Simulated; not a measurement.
# P_N (0) in a 72-atom cell of GaN (P6_3mc)

One charge state (0) of a substitutional impurity in GaN (P6_3mc), run in a cell of 72 host atoms with 1 N taken out and 1 P put in.

Main program and level: unnamed code; plane-wave PAW DFT, r2SCAN; relaxation and single points of a defect supercell.

## (1) The starting structure

The cell holds 72 atoms: 36 Ga, 35 N and 1 P. Cell: a = 9.550 Å, b = 9.550 Å, c = 10.368 Å, α = 90.0°, β = 90.0°, γ = 120.0°. It derives from GaN (space group P6_3mc). Nearest the centre at fractional (0.556, 0.444, 0.438): P35 at 0.00 Å, Ga26 at 1.95 Å, Ga58 at 1.95 Å, Ga34 at 1.95 Å, Ga33 at 1.95 Å, N28 at 3.18 Å, N32 at 3.18 Å, N60 at 3.18 Å.

Structure file:

```xyz
72
Lattice="9.5498 0.0000 0.0000 -4.7749 8.2704 0.0000 0.0000 0.0000 10.3677" Properties=species:S:1:pos:R:3 pbc="T T T"
Ga    1.5916    0.9189    2.5873
Ga    0.0000    1.8379    5.1792
N     1.5916    0.9189    4.5405
N     0.0000    1.8379    1.9486
Ga    1.5916    0.9189    7.7711
Ga    0.0000    1.8379   10.3630
N     1.5916    0.9189    9.7243
N     0.0000    1.8379    7.1324
Ga    0.0000    3.6757    2.5873
Ga   -1.5916    4.5947    5.1792
N     0.0000    3.6757    4.5405
N    -1.5916    4.5947    1.9486
Ga    0.0000    3.6757    7.7711
Ga   -1.5916    4.5947   10.3630
N     0.0000    3.6757    9.7243
N    -1.5916    4.5947    7.1324
Ga   -1.5916    6.4325    2.5873
Ga   -3.1833    7.3515    5.1792
N    -1.5916    6.4325    4.5405
N    -3.1833    7.3515    1.9486
Ga   -1.5916    6.4325    7.7711
Ga   -3.1833    7.3515   10.3630
N    -1.5916    6.4325    9.7243
N    -3.1833    7.3515    7.1324
Ga    4.7749    0.9189    2.5873
Ga    3.1833    1.8379    5.1792
N     4.7749    0.9189    4.5405
N     3.1833    1.8379    1.9486
Ga    4.7749    0.9189    7.7711
Ga    3.1833    1.8379   10.3630
N     4.7749    0.9189    9.7243
N     3.1833    1.8379    7.1324
Ga    3.1833    3.6757    2.5873
Ga    1.5916    4.5947    5.1792
P     3.1833    3.6757    4.5405
N     1.5916    4.5947    1.9486
Ga    3.1833    3.6757    7.7711
Ga    1.5916    4.5947   10.3630
N     3.1833    3.6757    9.7243
N     1.5916    4.5947    7.1324
Ga    1.5916    6.4325    2.5873
Ga    0.0000    7.3515    5.1792
N     1.5916    6.4325    4.5405
N     0.0000    7.3515    1.9486
Ga    1.5916    6.4325    7.7711
Ga    0.0000    7.3515   10.3630
N     1.5916    6.4325    9.7243
N     0.0000    7.3515    7.1324
Ga    7.9582    0.9189    2.5873
Ga    6.3665    1.8379    5.1792
N     7.9582    0.9189    4.5405
N     6.3665    1.8379    1.9486
Ga    7.9582    0.9189    7.7711
Ga    6.3665    1.8379   10.3630
N     7.9582    0.9189    9.7243
N     6.3665    1.8379    7.1324
Ga    6.3665    3.6757    2.5873
Ga    4.7749    4.5947    5.1792
N     6.3665    3.6757    4.5405
N     4.7749    4.5947    1.9486
Ga    6.3665    3.6757    7.7711
Ga    4.7749    4.5947   10.3630
N     6.3665    3.6757    9.7243
N     4.7749    4.5947    7.1324
Ga    4.7749    6.4325    2.5873
Ga    3.1833    7.3515    5.1792
N     4.7749    6.4325    4.5405
N     3.1833    7.3515    1.9486
Ga    4.7749    6.4325    7.7711
Ga    3.1833    7.3515   10.3630
N     4.7749    6.4325    9.7243
N     3.1833    7.3515    7.1324
```

The host's dielectric constants go in as inputs: (5.83, 5.83, 6.02) for the electrons alone, (10.10, 10.10, 11.19) with the ions, computed on the host (DFPT, PBEsol, on the r2SCAN cell), and a cell off the functional's own equilibrium shifts the ionic part.

The cell's shortest repeat is 9.5 Å.

## (2) Relaxing the atoms, r2SCAN

Each atom starts 0.05 Å or so off its site in a random direction: a symmetric start keeps its symmetry, and would miss off-centre moves and Jahn–Teller distortions. Forces are taken at one point at (¼, ¼, ¼).

q0.relax/input.yaml reads:

```yaml
crystal:
  lattice:
    - [3.18327254, 0.0, 0.0]
    - [-1.59163627, 2.75679489, 0.0]
    - [0.0, 0.0, 5.18383161]
  atoms:
    - { symbol: Ga, position: [0.66666667, 0.33333333, 0.49910624] }
    - { symbol: Ga, position: [0.33333333, 0.66666667, 0.99910624] }
    - { symbol: "N", position: [0.66666667, 0.33333333, 0.87589376] }
    - { symbol: "N", position: [0.33333333, 0.66666667, 0.37589376] }
  supercell: [3, 3, 2]
  defects: [{ substitution: { at: 34, symbol: P } }]
basis:
  ecutwfc: 500
  xc_grid: 2
hamiltonian:
  xc: r2scan
  pseudopotentials: { kind: paw, paw: { folder: soft_1 } }
kpoints:
  mp_grid: { grid: [1, 1, 1], shift: [0.25, 0.25, 0.25] }
scf:
  occupations: { method: fixed }
  max_iter: 60
output:
  forces: true
  charged_corrections: { epsilon: [5.83, 5.83, 6.02], static_epsilon: [10.1, 10.1, 11.19] }
relax:
  f_tol: 0.02
  max_steps: 80
  random_displacement: { amplitude: 0.05, seed: 5604 }
checkpoint:
  write: "../q0.relax.run"
  compress: false
  write_wavefunctions: true
  write_every: 100000
```

Started as:

```bash
$ dft run input.yaml --threads 8 --pin off --max-ram 15073MiB --backend cpu --events-out ev --progress --plain --runs-dir out
```

Numbers of over 12 decimals in the logs are rounded to 6 here.

The log of the run:

```text
[... repeated set-up lines and file paths are left out, and long positions are rounded to six places ...]
Engine: dft, aarch64-unknown-linux-gnu
Pseudopotentials: kind: paw
Pseudopotential: Ga, paw, valence charge 13, recommended cutoff 500 eV (meta_gga), soft_1/Ga.paw
Pseudopotential: N, paw, valence charge 5, recommended cutoff 500 eV (meta_gga), soft_1/N.paw
Pseudopotential: P, paw, valence charge 5, recommended cutoff 500 eV (meta_gga), soft_1/P.paw
Functional definition: r2SCAN
  parameter k0 = 0.174
  parameter k1 = 0.065
  parameter a1 = 4.9479
  exchange = r2scan_x(k0 = k0, k1 = k1, a1 = a1)
  correlation = r2scan_c
Crystal: 72 atoms, lattice volume = 818.845 Å³
Basis set: ecut = 500 eV, 20899 PW (Γ), exchange–correlation on 144×144×160 points (8 copies of the dense FFT grid, shifted against one another)
Bands: 396, of which v1, the nominal top of the filled ones, is band 324 counted from 1 (323 counted from 0)
Symmetry: 1 space group operations
k-points: 1
Non-local potential: Ga, projectors of the file, l = 0: 2, l = 1: 2, l = 2: 3, l = 3: 1
Non-local potential: N, projectors of the file, l = 0: 2, l = 1: 2, l = 2: 1
Non-local potential: P, projectors of the file, l = 0: 2, l = 1: 2, l = 2: 1
PAW form: soft (Blöchl's): semilocal exchange-correlation on the pseudo side does not see the compensation charge
PAW frozen core: Ga, regenerated for the run's functional (the file was generated under x = pbe(κ = 0.804, μ = 0.219515), c = pbe(β = 0.066725))
PAW frozen core: N, regenerated for the run's functional (the file was generated under x = pbe(κ = 0.804, μ = 0.219515), c = pbe(β = 0.066725))
PAW frozen core: P, regenerated for the run's functional (the file was generated under x = pbe(κ = 0.804, μ = 0.219515), c = pbe(β = 0.066725))
PAW one-centre angular grid: Ga, 590 points (default); XC on 160 Gauss nodes
PAW one-centre angular grid: N, 302 points (default); XC on 160 Gauss nodes
PAW one-centre angular grid: P, 302 points (default); XC on 160 Gauss nodes
Initial density: superposition of atomic densities (chi_scale 0.1, normalization cell, long waves kept (reshape's long-wave potential 0.29 eV rms))
Initial wavefunctions: pseudopotential atomic-orbital guess
Functional: x = r2scan, c = r2scan; τ floored in thin density (d = 2e-4 eV/Å³)
SCF iter   1: F=—  HF=-150734.984484 eV  |F-HF|=—  |Δ(HF+E_count)|=         —  Δρ=1.14e-1  dr2=8.76e1  dr2_τ=9.88e0  ethr=3.10e-3  ⟨swp⟩=5.0  Hψ=1161  notcnv=0  defer=64
preconditioner: auto → Resta (q_TF=auto, 2.624 Å⁻¹)  ε∞=4.4  [insulator: Δε(μ)=4.499 eV  Ē_g=17.816 eV  n_scr=236 (ndim 8)  ℏωp=33.0 eV  f_vac=0.000  ε∞_Penn≈4.4]
SCF iter   2: F=—  HF=-150717.186837 eV  |F-HF|=—  |Δ(HF+E_count)|=    1.78e1  Δρ=5.13e-2  dr2=1.35e1  dr2_τ=1.24e0  ethr=3.10e-3  ⟨swp⟩=3.0  Hψ=767  notcnv=0  defer=69
SCF iter   3: F=—  HF=-150718.150400 eV  |F-HF|=—  |Δ(HF+E_count)|=   9.64e-1  Δρ=1.73e-2  dr2=2.05e0  dr2_τ=1.57e-1  ethr=2.09e-3  ⟨swp⟩=3.0  Hψ=458  notcnv=0  defer=65
SCF iter   4: F=—  HF=-150718.037771 eV  |F-HF|=—  |Δ(HF+E_count)|=   1.13e-1  Δρ=3.73e-3  dr2=8.84e-2  dr2_τ=4.65e-3  ethr=3.16e-4  ⟨swp⟩=2.0  Hψ=545  notcnv=0  defer=68
SCF iter   5: F=—  HF=-150718.096671 eV  |F-HF|=—  |Δ(HF+E_count)|=   5.89e-2  Δρ=2.36e-3  dr2=3.08e-2  dr2_τ=1.54e-3  ethr=1.36e-5  ⟨swp⟩=3.0  Hψ=657  notcnv=0  defer=70
SCF iter   6: F=—  HF=-150718.073261 eV  |F-HF|=—  |Δ(HF+E_count)|=   2.34e-2  Δρ=4.25e-4  dr2=1.81e-3  dr2_τ=5.70e-5  ethr=4.75e-6  ⟨swp⟩=2.0  Hψ=656  notcnv=0  defer=70
SCF iter   7: F=—  HF=-150718.073886 eV  |F-HF|=—  |Δ(HF+E_count)|=   6.25e-4  Δρ=1.69e-4  dr2=2.48e-4  dr2_τ=2.29e-5  ethr=2.80e-7  ⟨swp⟩=2.0  Hψ=710  notcnv=0  defer=70
SCF iter   8: F=—  HF=-150718.073856 eV  |F-HF|=—  |Δ(HF+E_count)|=   2.99e-5  Δρ=5.91e-5  dr2=2.76e-5  dr2_τ=2.83e-6  ethr=3.83e-8  ⟨swp⟩=2.0  Hψ=643  notcnv=0  defer=70
SCF iter   9: F=-150718.073855 eV  HF=-150718.073858 eV  |F-HF|=2.87e-6  |Δ(HF+E_count)|=   2.08e-6  Δρ=2.35e-5  dr2=4.66e-6  dr2_τ=5.45e-7  ethr=1.54e-9  ⟨swp⟩=4.0  Hψ=1325  notcnv=0
SCF 1 converged in 9 iterations: F = -150718.073855 eV  dr2 = 4.66e-6
  greatest PAW one-centre occupation: 0.994 electrons in one spin orbital (limit 2), on the Ga atom at site 37 (counted from 0), in its partial waves of l = 2
relax step   1: F+E_penalty+E_count = -150718.07385498 eV  Δ(F+E_penalty+E_count) = +0.000e0 eV  max|allowed force component| = 8.807e0 eV/Å  Δτ_max = 0.0000 Å  (9 SCF iters, dr2 threshold 1.00e-5 eV, accepted)
[... the SCF cycles and remarks between the steps are left out from here to the last step ...]
relax step   2: F+E_penalty+E_count = -150722.71443887 eV  Δ(F+E_penalty+E_count) = -4.641e0 eV  max|allowed force component| = 1.664e0 eV/Å  Δτ_max = 0.1983 Å  (7 SCF iters, dr2 threshold 1.00e-4 eV, accepted)
relax step   3: F+E_penalty+E_count = -150723.53652251 eV  Δ(F+E_penalty+E_count) = -8.221e-1 eV  max|allowed force component| = 2.603e-1 eV/Å  Δτ_max = 0.1285 Å  (6 SCF iters, dr2 threshold 1.00e-4 eV, accepted)
relax step   4: F+E_penalty+E_count = -150723.54160783 eV  Δ(F+E_penalty+E_count) = -5.085e-3 eV  max|allowed force component| = 8.552e-2 eV/Å  Δτ_max = 0.0248 Å  (5 SCF iters, dr2 threshold 4.23e-6 eV, accepted)
relax step   5: F+E_penalty+E_count = -150723.54201865 eV  Δ(F+E_penalty+E_count) = -4.108e-4 eV  max|allowed force component| = 2.585e-2 eV/Å  Δτ_max = 0.0099 Å  (6 SCF iters, dr2 threshold 4.57e-7 eV, accepted)
SCF iter   1: F=—  HF=-150723.541472 eV  |F-HF|=—  |Δ(HF+E_count)|=         —  Δρ=3.27e-4  dr2=2.94e-4  dr2_τ=8.72e-4  ethr=4.33e-7  ⟨swp⟩=4.0  Hψ=895  notcnv=0  defer=70
SCF iter   2: F=—  HF=-150723.541725 eV  |F-HF|=—  |Δ(HF+E_count)|=   2.53e-4  Δρ=1.73e-4  dr2=8.34e-5  dr2_τ=1.18e-6  ethr=4.53e-8  ⟨swp⟩=2.0  Hψ=756  notcnv=0  defer=68
SCF iter   3: F=—  HF=-150723.542242 eV  |F-HF|=—  |Δ(HF+E_count)|=   5.17e-4  Δρ=2.34e-5  dr2=4.35e-6  dr2_τ=5.12e-7  ethr=1.29e-8  ⟨swp⟩=2.0  Hψ=620  notcnv=0  defer=67
SCF iter   4: F=—  HF=-150723.542244 eV  |F-HF|=—  |Δ(HF+E_count)|=   1.51e-6  Δρ=1.33e-5  dr2=1.25e-6  dr2_τ=2.08e-7  ethr=6.72e-10  ⟨swp⟩=3.0  Hψ=655  notcnv=0  defer=67
SCF iter   5: F=—  HF=-150723.542243 eV  |F-HF|=—  |Δ(HF+E_count)|=   1.26e-7  Δρ=3.81e-6  dr2=1.09e-7  dr2_τ=4.91e-9  ethr=1.93e-10  ⟨swp⟩=2.0  Hψ=654  notcnv=0  defer=67
SCF iter   6: F=-150723.542244 eV  HF=-150723.542244 eV  |F-HF|=9.55e-9  |Δ(HF+E_count)|=   3.18e-8  Δρ=1.21e-6  dr2=8.51e-9  dr2_τ=7.19e-10  ethr=1.54e-11  ⟨swp⟩=4.0  Hψ=1337  notcnv=0
SCF 6 converged in 6 iterations: F = -150723.542244 eV  dr2 = 8.51e-9
relax step   6: F+E_penalty+E_count = -150723.54224351 eV  Δ(F+E_penalty+E_count) = -2.249e-4 eV  max|allowed force component| = 2.500e-3 eV/Å  Δτ_max = 0.0028 Å  (6 SCF iters, accepted)
NSCF: frozen V_eff on 1 k-points
the band table was solved once a step of the walk had ended and its energy, with any forces and stress, was formed, with the checks that follow a solve (1498 applications of the Hamiltonian). They found nothing against the state; [...]
iter 1 solved again at ethr=1.32e-12 eV; its pass at ethr=3.10e-3 eV (dr2=8.54e-9 eV) is discarded
SCF iter   1: F=—  HF=-150723.542244 eV  |F-HF|=—  |Δ(HF+E_count)|=         —  Δρ=1.21e-6  dr2=8.52e-9  dr2_τ=7.19e-10  ethr=1.32e-12  ⟨swp⟩=2.0  Hψ=1423  notcnv=0
SCF iter   2: F=-150723.542244 eV  HF=-150723.542244 eV  |F-HF|=1.40e-9  |Δ(HF+E_count)|=   1.92e-9  Δρ=5.38e-7  dr2=1.93e-9  dr2_τ=1.22e-10  ethr=1.31e-12  ⟨swp⟩=3.0  Hψ=1047  notcnv=0
SCF 7 converged in 2 iterations: F = -150723.542244 eV  dr2 = 1.93e-9
NSCF: frozen V_eff on 1 k-points
the band table was solved once a step of the walk had ended and its energy, with any forces and stress, was formed, with the checks that follow a solve (1119 applications of the Hamiltonian). They found nothing against the state; [...]
SCF converged after 2 iterations
Free energy (F): -150723.542244 eV
Harris-Foulkes:  -150723.542244 eV  (|F-HF|=1.40e-9)
Internal energy: -150723.542244 eV  (E = F + TS)
E sigma→0 (E₀):  -150723.542244 eV
Fermi energy:    9.622643 eV
--- Per-component energies (eV) ---
  E_band       = -458.719717
  E_kinetic    = 8619.454912
  E_local      = -51069.078497  (includes V_loc(G=0)·N_el)
  E_nonlocal   = -1912.393143
  E_hartree    = 32461.788034
  E_xc         = -4191.163224
  E_vxc        = -5038.252961  (∫ρ·V_xc dr)
  E_paw        = -77523.829423  (= ΣΔE_a)
  E_vpaw       = -16255.450883  (= ΣTr[D̂ρ^β])
  E_aug_tail   = 0.000925  (compensation charges beyond the density's cutoff)
  E_vtau       = 273.424479  (kinetic-family band-sum trace: ∫τ·v_τ [+ j·A + Jᵃ·Aᵃ] dr)
  E_ewald      = -57083.685864
  E_core_change = -24.635962  (= ΣΔE_core)
  E_smearing   = -0.000000  (= −TS)
  E_closure    = 0.000000  (closes the sum)
  Σ components = -150723.542244   (vs F -150723.542244, Δ=0.00e0)
--- Forces (eV/Å), atoms counted from 1 ---
  atom   1  Ga     0.00002023     0.00001355    -0.00001677
  atom   2  Ga    -0.00003547     0.00022976     0.00008360
  [... 23 atoms left out ...]
  atom  26  Ga    -0.00036728    -0.00052858     0.00232599
  [... 1 atom left out ...]
  atom  28  N      0.00022551    -0.00049565    -0.00001645
  [... 3 atoms left out ...]
  atom  32  N      0.00001821     0.00070390    -0.00179590
  atom  33  Ga     0.00041889    -0.00027958     0.00261222
  atom  34  Ga    -0.00080181     0.00061133     0.00175758
  atom  35  P     -0.00040543     0.00023850    -0.00181334
  atom  36  N      0.00005548    -0.00037063     0.00016785
  [... 21 atoms left out ...]
  atom  58  Ga     0.00008117     0.00061788     0.00213062
  [... 1 atom left out ...]
  atom  60  N      0.00025588    -0.00005141    -0.00022256
  [... 3 atoms left out ...]
  atom  64  N     -0.00058337    -0.00049715    -0.00173009
  [... 8 atoms left out ...]
  max |Σ_I F_I| component: 8.82e-3 eV/Å
--- Band table (eV) ---
  k-point 0: bands = ["-7.0527", "-6.8512", "-6.8256", "-6.7571", [... 388 left out ...] "18.7696", "18.8399", "18.9582", "18.9629"]
--- Relaxed structure (6 steps of the walk, 6 accepted, 0 SCFs on fresh bases) ---
  F+E_penalty+E_count = -150723.54224351 eV   max|allowed force component| = 2.500e-3 eV/Å
  atoms:
    - { symbol: Ga, position: [0.223804, 0.111338, 0.249184] }
    - { symbol: Ga, position: [0.111660, 0.222810, 0.499465] }
    [... 23 atoms left out ...]
    - { symbol: Ga, position: [0.432045, 0.197385, 0.508463] }
    [... 1 atom left out ...]
    - { symbol: N, position: [0.442261, 0.216799, 0.179776] }
    [... 3 atoms left out ...]
    - { symbol: N, position: [0.442265, 0.216853, 0.694572] }
    - { symbol: Ga, position: [0.556269, 0.444365, 0.222344] }
    - { symbol: Ga, position: [0.431978, 0.568624, 0.508419] }
    - { symbol: P, position: [0.555665, 0.444843, 0.435034] }
    - { symbol: N, position: [0.442475, 0.558166, 0.179910] }
    [... 21 atoms left out ...]
    - { symbol: Ga, position: [0.803174, 0.568523, 0.508421] }
    [... 1 atom left out ...]
    - { symbol: N, position: [0.783797, 0.558310, 0.179760] }
    [... 3 atoms left out ...]
    - { symbol: N, position: [0.783713, 0.558332, 0.694541] }
    [... 8 atoms left out ...]
```

The job ended after 1.8 min (8 threads of Arm Neoverse V1, shared host; peak memory 2.9 GiB; 14 min of CPU time).

The steps of the relaxation:

```
step  energy less that of the first step (eV)  largest force component (eV/Å)
   1                                   0.0000                          8.8070
   2                                  -4.6406                          1.6642
   3                                  -5.4627                          0.2603
   4                                  -5.4678                          0.0855
   5                                  -5.4682                          0.0259
   6                                  -5.4684                          0.0025
```

The atoms that moved most (Å, from the sites as typed, ahead of the random displacement, the mean shift of all atoms taken out):

```csv
atom,dx,dy,dz,length
Ga33,0.005,-0.002,-0.283,0.283
Ga34,-0.184,0.106,0.091,0.231
Ga26,-0.002,-0.207,0.092,0.227
Ga58,0.178,0.105,0.092,0.226
N60,0.042,0.021,-0.085,0.097
N28,0.003,-0.047,-0.085,0.097
N36,-0.034,0.020,-0.084,0.092
N32,0.002,-0.046,0.068,0.082
```

The largest force component ends at 0.0025 eV/Å, within the tolerance of 0.02 eV/Å. The energy fell by 5.47 eV, counted from the randomly displaced start.

Neighbours of P35 at the end:

```csv
atom,distance (Å)
Ga34,2.183
Ga26,2.184
Ga58,2.184
Ga33,2.205
Ga37,3.226
N3,3.229
N67,3.230
N11,3.231
N27,3.231
N43,3.231
N59,3.231
N36,3.241
N28,3.250
N60,3.250
N40,3.279
N32,3.286
```

(Part 1 of 2 ends here.)

[Logs are printed without paths, hosts, clocks, repeated set-up lines and the standing remarks that a program may print on its own settings, such as how far it seeks lower states.]

[Hosts, paths, dates, database ids (printed as entryN), source tags and the programs' standing remarks are cut or masked in the printed files.]

[A defect's name tells the site on which it was built; relaxed atoms can leave that site.]

[For some hosts the program warned that the k-mesh of the response run may be too coarse for force constants and the static dielectric constant; such warnings are not shown here.]
